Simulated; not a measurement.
# Si2Mo (I4/mmm): optical mode 3 Eg against strain, fitted and tested on a withheld row

The database entry behind the starting cell is an old determination (1927), so it need not match the best structure at ambient conditions.

System: Si2Mo (I4/mmm), 2 Si and 1 Mo in the cell. From the study “Si2Mo (I4/mmm): modes against biaxial strain in the (001) plane, that of a and b”.

Method: DFT PBEsol, scalar-relativistic, plane waves, PAW; PAW set soft_1. Settings shared by all rows: cutoff 420 eV. These are harmonic frequencies at zero temperature: anharmonic shifts, linewidths and thermal expansion are left out. The PAW files were made for PBE; the program adapts parts of them to the functional of the run, but their partial waves stay those of PBE, an approximation that was not tested in this session. Only the zone centre was solved, so an instability at another wavevector cannot show here.

Optical modes are counted from below at rest and tracked from member to member by their patterns, and modes that stay within 0.3 cm⁻¹ of each other stand once; labels, where given, are those at rest; the edges not held and the atoms are relaxed in each cell; all runs use 20×20×20 k points and Methfessel-Paxton smearing of 0.2 eV.

The table, with one value held back:

| strain (%) | optical mode 3 Eg (cm⁻¹) |
| --- | --- |
| -4 | 381.3 |
| -3 | ? |
| -2 | 357.9 |
| -1 | 345.6 |
| 0 | 333.0 |
| 1 | 320.1 |
| 2 | 307.0 |
| 3 | 293.6 |
| 4 | 280.0 |

**Question.** Choose a law, fit it, and give the withheld optical mode 3 Eg (strain = -3 %).

**Law.** A mode that keeps its pattern shifts smoothly with strain, linearly at first; a cubic holds the slope and its change. In symbols, ω = c0 + c1 x + c2 x² + c3 x³, x in %, with optical mode 3 Eg in cm⁻¹.

**Fit.** Least squares on 8 rows gives c0 = 333.013, c1 = -12.747, c2 = -0.14719 and c3 = 0.005303.

| strain (%) | computed | fit | computed − fit |
| --- | --- | --- | --- |
| -4 | 381.3 | 381.31 | -0.01 |
| -2 | 357.9 | 357.88 | 0.02 |
| -1 | 345.6 | 345.61 | -0.01 |
| 0 | 333.0 | 333.01 | -0.01 |
| 1 | 320.1 | 320.12 | -0.02 |
| 2 | 307.0 | 306.97 | 0.03 |
| 3 | 293.6 | 293.59 | 0.01 |
| 4 | 280.0 | 280.01 | -0.01 |

At zero strain the mode shifts by -12.7 cm⁻¹, or -3.83 %, for each percent of strain.

**Prediction.** At strain = -3 % the law predicts 369.79 cm⁻¹. The computed value is 369.8 cm⁻¹, within one unit of its last digit of the prediction. The row lies between fitted rows, so this is an interpolation. The miss is of the size of the rounding of the printed values.

Measured cost of this study's runs, whether or not they are used above (PBEsol, Si2Mo, 3 atoms, cutoff 420 eV), all on 4 threads of Arm Neoverse V1, shared host:

| run | k-mesh | runs | wall time |
| --- | --- | --- | --- |
| cell relaxation | 18×18×18 | 1 | 19 s |
| cell relaxation | 20×20×20 | 9 | 20 to 34 s each |
| DFPT phonons | 20×20×20 | 9 | 90 to 97 s each |

[Hosts, paths, dates, database ids (printed as entryN), source tags and the programs' standing remarks are cut or masked in the printed files.]
